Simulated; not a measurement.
## Effective band structure of MnB4

How much of the parent's band structure survives the superstructure in MnB4?

Calculated with an electronic-structure code; DFT, r2SCAN, plane-wave PAW, default files, scalar-relativistic.

In doubt: warnings of the run leave room for a lower electronic state, so energies may not be the lowest and differences between runs may mislead.

## 1. The starting structure

It takes space group Pnnm (No. 58, orthorhombic). Conventional cell: a = 4.593 Å, b = 5.332 Å, c = 2.937 Å, α = 90.00°, β = 90.00°, γ = 90.00°. Nearest to Mn lie 12 B at 2.00 to 2.24 Å. B has 4 B at 1.71 to 1.87 Å and 3 Mn at 2.00 to 2.14 Å nearest. Nearest to B lie 5 B at 1.71 to 2.05 Å and 3 Mn at 2.11 to 2.24 Å. Farther neighbours are not listed.

## 2. Effective bands

The supercell folds the bands of 2 small cells together. Projecting each state on the small cell's wave vectors undoes that and gives the initial-state part of what angle-resolved photoemission maps, without matrix elements.

The input, input.yaml:

```yaml
crystal:
  lattice:
    - [4.59284299, 0.0, 0.0]
    - [0.0, 5.33173609, 0.0]
    - [0.0, 0.0, 2.93741811]
  atoms:
    - { symbol: Mn, position: [0.0, 0.0, 0.0], spin: 4.0 }
    - { symbol: Mn, position: [0.5, 0.5, 0.5], spin: 4.0 }
    - { symbol: B, position: [0.76366415, 0.68442202, 0.0] }
    - { symbol: B, position: [0.23633585, 0.31557798, 0.0] }
    - { symbol: B, position: [0.26366415, 0.81557798, 0.5] }
    - { symbol: B, position: [0.73633585, 0.18442202, 0.5] }
    - { symbol: B, position: [0.83515847, 0.36986816, 0.0] }
    - { symbol: B, position: [0.16484153, 0.63013184, 0.0] }
    - { symbol: B, position: [0.33515847, 0.13013184, 0.5] }
    - { symbol: B, position: [0.66484153, 0.86986816, 0.5] }
magnetization:
  spin_polarized: true
kpoints:
  mp_grid: { grid: [8, 6, 12] }
  band_path:
    path:
      - [0.0, 0.0, 0.0]
      - [0.5, 0.0, 0.0]
      - [0.5, 0.5, 0.0]
      - [0.0, 0.5, 0.0]
      - [0.0, 0.0, 0.0]
      - [0.0, 0.0, 0.5]
      - [0.5, 0.0, 0.5]
      - [0.5, 0.5, 0.5]
      - [0.0, 0.5, 0.5]
      - [0.0, 0.0, 0.5]
    npoints: 5
scf:
  occupations: { method: fermi_dirac, width: 0.05 }
  n_extra_bands: 13
hamiltonian:
  xc: r2scan
  pseudopotentials: { kind: paw }
output:
  forces: true
  stress: true
  dos:
    projected: true
    de: 0.05
    e_range: [-30, 12]
    nscf_kmesh: { grid: [10, 10, 16] }
  fatbands: true
  eigenstates:
    kpoints:
      - [0.0, 0.0, 0.0]
      - [0.0, 0.08333333, 0.0]
      - [0.0, 0.16666667, 0.0]
      - [0.0, 0.25, 0.0]
      - [0.0, 0.33333333, 0.0]
      - [0.0, 0.41666667, 0.0]
      # [... 50 more points ...]
      - [0.0, 0.45833333, -0.45833333]
      - [0.0, 0.5, -0.5]
    e_range: [-9.0, 4.0]
    unfold: { supercell_matrix: [[-1, 0, -1], [1, 1, 0], [0, -1, -1]] }
```

The run is started by

```console
$ dft run input.yaml --threads 4 --pin off --max-ram 8192MiB --backend cpu --events-out ev --progress --plain --runs-dir out
```

Numbers of over 12 decimals in the logs are rounded to 6 here.

The program printed:

```text
Warning: the band count 40 (scf.n_extra_bands) hosts the net moment |M| = 8.0000 μB (N_el = 54) but caps the reachable moment at 2·n_bands − N_el = 26.0000 μB, below the 41 bands that the automatic rule leaves for it — a moment growing past the seed, or the majority channel's smearing tail, pins there with fewer empty majority states than that count leaves; raise or omit scf.n_extra_bands unless the cap is intended
scf.n_extra_bands = 13 over 27 filled bands (N_el = 54.0): the run solves 40 bands
Engine: dft, aarch64-unknown-linux-gnu
Pseudopotentials: kind: paw
Pseudopotential: Mn, paw, valence charge 15, recommended cutoff 500 eV (meta_gga), Mn.paw
Pseudopotential: B, paw, valence charge 3, recommended cutoff 500 eV (meta_gga), B.paw
Functional definition: r2SCAN
  parameter k0 = 0.174
  parameter k1 = 0.065
  parameter a1 = 4.9479
  exchange = r2scan_x(k0 = k0, k1 = k1, a1 = a1)
  correlation = r2scan_c
Crystal: 10 atoms, lattice volume = 71.931 Å³
Basis set: ecut = 500 eV, 1825 PW (Γ), exchange–correlation on 144×160×96 points (64 copies of the dense FFT grid, shifted against one another)
Bands: 40, of which v1, the nominal top of the filled ones, is band 27 counted from 1 (26 counted from 0)
Symmetry: 8 space group operations
Space group: Pnnm (ITA 58), of the structure as read, at distance tolerance 4.2e-5 Å
Magnetic group: BNS 58.393 (UNI 491), of the structure as read, at distance tolerance 4.2e-5 Å
k-points: 140 of 576
Non-local potential: Mn, projectors of the file, l = 0: 3, l = 1: 2, l = 2: 3, l = 3: 1
Non-local potential: B, projectors of the file, l = 0: 2, l = 1: 2, l = 2: 1
PAW form: soft (Blöchl's): semilocal exchange-correlation on the pseudo side does not see the compensation charge
PAW frozen core: Mn, regenerated for the run's functional (the file was generated under x = pbe(κ = 0.804, μ = 0.219515), c = pbe(β = 0.066725))
PAW frozen core: B, regenerated for the run's functional (the file was generated under x = pbe(κ = 0.804, μ = 0.219515), c = pbe(β = 0.066725))
PAW one-centre angular grid: Mn, 590 points (default); XC on 160 Gauss nodes
PAW one-centre angular grid: B, 302 points (default); XC on 160 Gauss nodes
Initial density: superposition of atomic densities (chi_scale 0.1, normalization cell, long waves kept (reshape's long-wave potential 0.00 eV rms))
Starting moments: Σ|m| = 8 μB on 2 of 10 sites
Initial wavefunctions: pseudopotential atomic-orbital guess
Functional: x = r2scan, c = r2scan; τ floored in thin density (d = 2e-4 eV/Å³)
SCF iter   1: F=—  HF=-9060.444594 eV  |F-HF|=—  |Δ(HF+E_count)|=         —  Δρ=1.23e-1 (↑1.23e-1 ↓4.73e-2)  dr2=1.44e1  dr2_τ=4.29e-1  dr2_m=2.44e0  M=5.132 μB ∫|m|=6.267 μB  β_m=0.84  ethr=3.10e-3  ⟨swp⟩=6.1  Hψ=48274  notcnv=0  defer=17
Mixer restart at iter 1: flushing history
preconditioner: auto → Kerker (q_TF=auto, 2.601 Å⁻¹)  [metal: Δε(μ)=0.006 eV  Ē_g=11.795 eV  σ=0.050 eV  W_gap=0.03  n_scr=20 (ndim 8)  ℏωp=27.0 eV  f_vac=0.000  D(μ)=2.27/eV (n_scr^D=12)]
spin=Collinear: Kerker preconditioning applied to the charge; magnetization (m = ρ↑ − ρ↓) channel mixes plain (no charge-response kernel on spin).
SCF iter   2: F=—  HF=-9056.935210 eV  |F-HF|=—  |Δ(HF+E_count)|=    3.51e0  Δρ=3.28e-2 (↑3.28e-2 ↓3.16e-2)  dr2=2.96e0  dr2_τ=1.36e-2  dr2_m=3.84e-2  M=4.911 μB ∫|m|=6.403 μB  β_m=1.00  ethr=3.10e-3  ⟨swp⟩=3.0  Hψ=25277  notcnv=0  defer=1268  κ⁻¹=1.0e0(r=1)
SCF iter   3: F=—  HF=-9057.622821 eV  |F-HF|=—  |Δ(HF+E_count)|=   6.88e-1  Δρ=2.54e-2 (↑1.88e-2 ↓2.54e-2)  dr2=1.10e0  dr2_τ=7.52e-3  dr2_m=5.96e-2  M=4.480 μB ∫|m|=6.142 μB  β_m=1.00  ethr=3.10e-3  ⟨swp⟩=2.2  Hψ=15392  notcnv=0  defer=1310  κ⁻¹=8.1e-2(r=2)
SCF iter   4: F=—  HF=-9058.646379 eV  |F-HF|=—  |Δ(HF+E_count)|=    1.02e0  Δρ=2.34e-2 (↑1.46e-2 ↓2.34e-2)  dr2=8.45e-1  dr2_τ=5.75e-3  dr2_m=6.99e-2  M=4.153 μB ∫|m|=5.819 μB  β_m=1.00  ethr=2.04e-3  ⟨swp⟩=2.0  Hψ=14128  notcnv=0  defer=1347  κ⁻¹=3.5e-3(r=3)
SCF iter   5: F=—  HF=-9060.886819 eV  |F-HF|=—  |Δ(HF+E_count)|=    2.24e0  Δρ=1.35e-2 (↑1.11e-2 ↓1.35e-2)  dr2=3.70e-1  dr2_τ=9.81e-4  dr2_m=4.80e-2  M=2.911 μB ∫|m|=4.595 μB  β_m=1.00  ethr=1.56e-3  ⟨swp⟩=3.7  Hψ=22576  notcnv=0  defer=1355  κ⁻¹=1.3e-4(r=4)
SCF iter   6: F=—  HF=-9061.794222 eV  |F-HF|=—  |Δ(HF+E_count)|=   9.07e-1  Δρ=8.54e-3 (↑8.54e-3 ↓8.26e-3)  dr2=1.08e-1  dr2_τ=9.18e-4  dr2_m=2.10e-2  M=1.937 μB ∫|m|=3.575 μB  β_m=0.52  ethr=6.86e-4  ⟨swp⟩=2.9  Hψ=20820  notcnv=0  defer=1477  κ⁻¹=9.3e-5(r=5)
SCF iter   7: F=—  HF=-9062.334530 eV  |F-HF|=—  |Δ(HF+E_count)|=         —  Δρ=8.53e-3 (↑8.41e-3 ↓8.53e-3)  dr2=1.09e-2  dr2_τ=1.63e-3  dr2_m=4.20e-2  M=1.352 μB ∫|m|=2.050 μB  β_m=0.37  ethr=2.01e-4  ⟨swp⟩=3.0  Hψ=23316  notcnv=0  defer=1496
Mixer restart at iter 7: flushing history
SCF iter   8: F=—  HF=-9062.510078 eV  |F-HF|=—  |Δ(HF+E_count)|=   1.76e-1  Δρ=9.71e-3 (↑9.71e-3 ↓5.17e-3)  dr2=3.72e-2  dr2_τ=5.98e-4  dr2_m=2.88e-2  M=1.352 μB ∫|m|=1.943 μB  β_m=0.47  ethr=2.02e-5  ⟨swp⟩=2.2  Hψ=22175  notcnv=0  defer=1598  κ⁻¹=1.0e0(r=1)
SCF iter   9: F=—  HF=-9062.558931 eV  |F-HF|=—  |Δ(HF+E_count)|=   4.89e-2  Δρ=9.09e-3 (↑9.09e-3 ↓4.19e-3)  dr2=3.74e-2  dr2_τ=5.11e-4  dr2_m=2.23e-2  M=1.353 μB ∫|m|=1.896 μB  β_m=1.00  ethr=2.02e-5  ⟨swp⟩=1.5  Hψ=11805  notcnv=0  defer=1598  κ⁻¹=1.7e-2(r=2)
SCF iter  10: F=—  HF=-9062.694429 eV  |F-HF|=—  |Δ(HF+E_count)|=   1.35e-1  Δρ=3.01e-3 (↑3.01e-3 ↓1.67e-3)  dr2=1.29e-2  dr2_τ=5.96e-5  dr2_m=5.44e-4  M=1.346 μB ∫|m|=1.669 μB  β_m=1.00  ethr=2.02e-5  ⟨swp⟩=2.2  Hψ=21025  notcnv=0  defer=1598  κ⁻¹=3.3e-3(r=3)
SCF iter  11: F=—  HF=-9062.721840 eV  |F-HF|=—  |Δ(HF+E_count)|=   2.74e-2  Δρ=1.92e-3 (↑1.92e-3 ↓1.52e-3)  dr2=7.37e-3  dr2_τ=3.27e-5  dr2_m=7.10e-5  M=1.339 μB ∫|m|=1.642 μB  β_m=1.00  ethr=2.02e-5  ⟨swp⟩=2.0  Hψ=16618  notcnv=0  defer=1574  κ⁻¹=1.8e-3(r=4)
SCF iter  12: F=—  HF=-9062.763135 eV  |F-HF|=—  |Δ(HF+E_count)|=   4.13e-2  Δρ=5.77e-4 (↑3.63e-4 ↓5.77e-4)  dr2=2.89e-4  dr2_τ=4.73e-6  dr2_m=6.99e-5  M=1.321 μB ∫|m|=1.614 μB  β_m=1.00  ethr=1.37e-5  ⟨swp⟩=2.0  Hψ=20817  notcnv=0  defer=1576  κ⁻¹=4.3e-4(r=5)
SCF iter  13: F=—  HF=-9062.763178 eV  |F-HF|=—  |Δ(HF+E_count)|=   4.25e-5  Δρ=3.04e-4 (↑3.04e-4 ↓2.48e-4)  dr2=1.38e-4  dr2_τ=1.22e-6  dr2_m=2.13e-6  M=1.317 μB ∫|m|=1.622 μB  β_m=1.00  ethr=5.36e-7  ⟨swp⟩=2.3  Hψ=19815  notcnv=0  defer=1576  κ⁻¹=1.4e-4(r=6)
SCF iter  14: F=—  HF=-9062.763320 eV  |F-HF|=—  |Δ(HF+E_count)|=   1.43e-4  Δρ=1.79e-4 (↑1.70e-4 ↓1.79e-4)  dr2=5.63e-5  dr2_τ=5.42e-7  dr2_m=7.66e-7  M=1.318 μB ∫|m|=1.620 μB  β_m=1.00  ethr=2.55e-7  ⟨swp⟩=2.5  Hψ=18111  notcnv=0  defer=1576  κ⁻¹=4.5e-5(r=7)
SCF iter  15: F=—  HF=-9062.763555 eV  |F-HF|=—  |Δ(HF+E_count)|=   2.35e-4  Δρ=9.30e-5 (↑9.30e-5 ↓7.42e-5)  dr2=1.65e-5  dr2_τ=1.06e-7  dr2_m=2.39e-7  M=1.319 μB ∫|m|=1.614 μB  β_m=1.00  ethr=1.04e-7  ⟨swp⟩=2.0  Hψ=18738  notcnv=0  defer=1576  κ⁻¹=1.0e-5(r=8)
SCF iter  16: F=—  HF=-9062.763623 eV  |F-HF|=—  |Δ(HF+E_count)|=   6.76e-5  Δρ=3.51e-5 (↑3.51e-5 ↓1.80e-5)  dr2=1.49e-6  dr2_τ=1.68e-8  dr2_m=2.09e-7  M=1.320 μB ∫|m|=1.613 μB  β_m=1.00  ethr=3.05e-8  ⟨swp⟩=2.0  Hψ=18714  notcnv=0  defer=1576  κ⁻¹=3.8e-6(r=8)
SCF iter  17: F=—  HF=-9062.763617 eV  |F-HF|=—  |Δ(HF+E_count)|=   6.11e-6  Δρ=2.15e-5 (↑2.15e-5 ↓1.86e-5)  dr2=1.31e-6  dr2_τ=6.52e-9  dr2_m=7.91e-9  M=1.320 μB ∫|m|=1.615 μB  β_m=1.00  ethr=2.76e-9  ⟨swp⟩=2.0  Hψ=18806  notcnv=0  defer=1576  κ⁻¹=1.5e-6(r=8)
SCF iter  18: F=—  HF=-9062.763623 eV  |F-HF|=—  |Δ(HF+E_count)|=   6.30e-6  Δρ=6.99e-6 (↑5.34e-6 ↓6.99e-6)  dr2=6.82e-8  dr2_τ=9.13e-10  dr2_m=1.20e-8  M=1.320 μB ∫|m|=1.616 μB  β_m=1.00  ethr=2.43e-9  ⟨swp⟩=2.0  Hψ=18772  notcnv=0  defer=1576  κ⁻¹=2.5e-6(r=8)
SCF iter  19: F=—  HF=-9062.763622 eV  |F-HF|=—  |Δ(HF+E_count)|=   1.07e-6  Δρ=5.90e-6 (↑3.38e-6 ↓5.90e-6)  dr2=2.67e-8  dr2_τ=8.29e-10  dr2_m=6.97e-9  M=1.320 μB ∫|m|=1.616 μB  β_m=1.00  ethr=1.26e-10  ⟨swp⟩=2.0  Hψ=18795  notcnv=0  defer=1576  κ⁻¹=1.6e-6(r=8)
SCF iter  20: F=—  HF=-9062.763621 eV  |F-HF|=—  |Δ(HF+E_count)|=   4.85e-7  Δρ=2.98e-6 (↑2.06e-6 ↓2.98e-6)  dr2=8.16e-9  dr2_τ=1.69e-10  dr2_m=1.31e-9  M=1.320 μB ∫|m|=1.615 μB  β_m=1.00  ethr=4.94e-11  ⟨swp⟩=2.4  Hψ=19821  notcnv=0  defer=1576  κ⁻¹=1.7e-6(r=8)
SCF iter  21: F=-9062.763621 eV  HF=-9062.763621 eV  |F-HF|=1.69e-8  |Δ(HF+E_count)|=   9.58e-8  Δρ=4.01e-6 (↑1.05e-6 ↓4.01e-6)  dr2=9.05e-9  dr2_τ=1.10e-10  dr2_m=3.41e-9  M=1.320 μB ∫|m|=1.615 μB  ethr=1.51e-11  ⟨swp⟩=8.5  Hψ=56383  notcnv=0
SCF 1 converged in 21 iterations: F = -9062.763621 eV  dr2 = 9.05e-9
  greatest PAW one-centre occupation: 1.000 electrons in one spin orbital (limit 2), on the Mn atom at site 1 (counted from 0), in its partial waves of l = 1
WARN: an SCF from antiferromagnetic starting moments (-4.00, 4.00, 0.00, 0.00, 0.00, 0.00, 0.00, 0.00, 0.00, 0.00 Bohr magnetons, atom by atom) was not made, by what the run has read of turns of its moments that order reads lower: the deck asks for what bars it, or types moments that do (magnetization.spin_polarized, in the input reference, names some of the keys), or the run goes by scf.lower_state_search: light, the default, which as a rule tries one only behind a close that has lost an order of both signs, or on which an open d or half-filled 4f shell of a PAW file has lost a moment that was set nearer to Hund's than to what is left; [rest of the remark cut]
this state was not tested for a lower state beside it, because the mixer in use, unlike msr1, does not test its closes by its own steps (another_mixer; see scf.mixing.algorithm and scf.lower_state_search)
NSCF: frozen V_eff on 46 k-points
NSCF: frozen V_eff on 324 k-points
[...]
SCF converged after 21 iterations
Magnetization: 1.3198 μB (27.6599 up, 26.3401 down)
Absolute magnetization: 1.6170 μB (∫|ρ↑−ρ↓|, with the PAW one-centre terms)
Spin contamination: 0.0364 ħ² per cell (⟨S²⟩ above its minimum at these occupations)
Per-site moments (μB) at R_I (Å): [(0.652381, 0.825956), (0.652381, 0.825956), (-0.011472, 0.704946), (-0.011472, 0.704946), (-0.011472, 0.704946), (-0.011472, 0.704946), (-0.000919336, 0.704946), (-0.000919336, 0.704946), (-0.000919336, 0.704946), (-0.000919336, 0.704946)]
Free energy (F): -9062.763621 eV
Harris-Foulkes:  -9062.763621 eV  (|F-HF|=1.69e-8)
Internal energy: -9062.755469 eV  (E = F + TS)
E sigma→0 (E₀):  -9062.759545 eV
Entropy (-TS):   -0.008152 eV (-0.815 meV/atom)
Fermi energy:    14.712199 eV
--- Per-component energies (eV) ---
  E_band       = -383.069409
  E_kinetic    = 1019.958299
  E_local      = -4682.685035  (includes V_loc(G=0)·N_el)
  E_nonlocal   = 561.169403
  E_hartree    = 1993.237659
  E_xc         = -479.850898
  E_vxc        = -667.522064  (∫ρ·V_xc dr)
  E_paw        = -3253.289377  (= ΣΔE_a)
  E_vpaw       = -639.223396  (= ΣTr[D̂ρ^β])
  E_aug_tail   = -0.000021  (compensation charges beyond the density's cutoff)
  E_vtau       = 38.766340  (kinetic-family band-sum trace: ∫τ·v_τ [+ j·A + Jᵃ·Aᵃ] dr)
  E_ewald      = -4220.581876
  E_core_change = -0.713623  (= ΣΔE_core)
  E_smearing   = -0.008152  (= −TS)
  E_closure    = -0.000000  (closes the sum)
  Σ components = -9062.763621   (vs F -9062.763621, Δ=0.00e0)
--- Forces (eV/Å), atoms counted from 1 ---
  atom   1  Mn    -0.00000000     0.00000000     0.00000000
  atom   2  Mn     0.00000000     0.00000000     0.00000000
  atom   3  B      0.01335695     0.00089499     0.00000000
  atom   4  B     -0.01335695    -0.00089499     0.00000000
  atom   5  B      0.01335695    -0.00089499     0.00000000
  atom   6  B     -0.01335695     0.00089499     0.00000000
  atom   7  B     -0.01647587    -0.01629689     0.00000000
  atom   8  B      0.01647587     0.01629689     0.00000000
  atom   9  B     -0.01647587     0.01629689     0.00000000
  atom  10  B      0.01647587    -0.01629689     0.00000000
  max |Σ_I F_I| component: 3.47e-18 eV/Å
--- Stress (GPa, compression-positive) ---
        0.150626       0.000000       0.000000
        0.000000       0.031732       0.000000
        0.000000       0.000000      -0.302448
  P = ⅓ Tr σ = -0.0400 GPa (-0.400 kbar)
--- Band table (eV; the first three rows and the last of 280) ---
  k-point 0 ↑: bands = [... 23 lower, 12.3701, 12.7928, 13.1234, 13.7040, 14.8326, 16.2868, 16.6269, 17.6087, ... 9 higher]
  k-point 1 ↑: bands = [... 23 lower, 12.2436, 12.5538, 13.0145, 13.7118, 15.0900, 16.0347, 16.6056, 17.1856, ... 9 higher]
  k-point 2 ↑: bands = [... 23 lower, 12.0571, 12.1317, 12.7166, 13.7123, 15.4606, 15.5774, 16.5383, 16.7325, ... 9 higher]
  k-point 139 ↓: bands = [... 23 lower, 11.4577, 12.7852, 12.7852, 15.2416, 15.2416, 15.8580, 15.8580, 18.2853, ... 9 higher]
```

The job ended after 90 s (4 threads of Arm Neoverse V2, shared host; peak memory 1.3 GiB; 5.8 min of CPU time).

In the SCF lines HF is the Harris–Foulkes energy and dr2 the Hartree energy of the density residual, in eV; the loop may stop once dr2 is under the threshold and the program's other checks hold. Hψ counts applications of the Hamiltonian.

Numbers from this step:

| Property | Result |
| --- | --- |
| free energy | -9062.7636 eV |
| energy at zero smearing | -9062.7595 eV |
| smearing term TS | 0.008152 eV |
| Fermi energy | 14.71 eV |
| magnetization | 1.320 μB |
| absolute magnetization | 1.617 μB |
| symmetry operations | 8 |
| pressure | -0.04003 GPa |
| zero of energy | Fermi level |
| share of occupied states in no projected shell | 0.0046 of the occupied states in the window |
| DOS at the Fermi level | 0.9977 states/eV/cell |

A(k,E), total, spin up over k along the path and E. Zero: Fermi level.

Ten even steps from '0' (0.01 eV⁻¹) to '9' (3.91 eV⁻¹), each cell a mean:
```
244100102211110356111011441310
200210011333211524742100235100
310010012000018533302310331233
251012201111363111211022134100
013100032246323100041000012443
013121212111241001122221012000
000201000000200000002001000300
000211221002100000001101000033
000165222332000000000443000001
002315531333000000013476000000
331131256100310233224211331100
001313543320033101332333012233
036452222333100001452011001000
774466102011103478763776744310
121200200312331302235100143456
301100100122324332232000333542
212000020012359435301000221034
551000010004042452000000533347
422000010021330230000100364430
010100002210433111000000002000
010100002201450001000100000100
001010003104403200100030000111
```
Columns: k along the path (Å⁻¹) from 0 to 5.91 (not evenly spaced); rows upwards: E (eV) from -8.70 to 3.35.

A(k,E), total, spin dn over k along the path and E. Zero: Fermi level.

Ten even steps from '_' (0.01 eV⁻¹) to '@' (3.49 eV⁻¹), each cell a mean:
```
==__--::____....::--====--::..++++%%##::....::..++++++..____
==::__::::____..::....____--@@@@======::--::____====::----==
..--..__....____....__..==##==____..--....--::____--==::....
..::--::__::::..__..--****::__....__..==..__..::....--==++**
____--::..____==++######====--..____..------______..::------
__....::::::----==::____________________..__--::____________
______----++==::________________________::__..==____________
__..--==**--..__________________________..++--::____________
----..____::==**==--==--______::----..::--==%%==----________
________::==**==--____..------..____::..----..--__..----____
______==**##**==..::______..________....----++##______..--==
__..++++--....----::::______________::++::----..____________
==++--....______------==..______--==**++++::__..::......____
++**++++++==::__....______..--**++++****++======****==--::__
......::____..____::::::====..::__::--==::________++++****%%
==__::______..____..--::++++##**++++==..::______++----==--..
--==::________::____..--::--@@------____..______----::__::**
::--::________::______==..==::====..____________--..--++++##
++......________..__::..----__::--________::____==##==--::__
__..__::________::--::__======......______..________--..____
__..__....______::::__..====..____..__________________::____
..__..__::______==..__++==__----..__..______--__......::....
```
Columns: k along the path (Å⁻¹) from 0 to 5.91 (not evenly spaced); rows upwards: E (eV) from -8.70 to 3.35.

(Part 1 of 2 ends here.)

[Logs are printed without paths, hosts, clocks, repeated set-up lines and the standing remarks that a program may print on its own settings, such as how far it seeks lower states.]

[Hosts, paths, dates, database ids (printed as entryN), source tags and the programs' standing remarks are cut or masked in the printed files.]

[Maps of the electrostatic potential energy from the program leave out the sawtooth potential of an applied field or a dipole correction, so their vacuum need not be flat; work functions include it.]
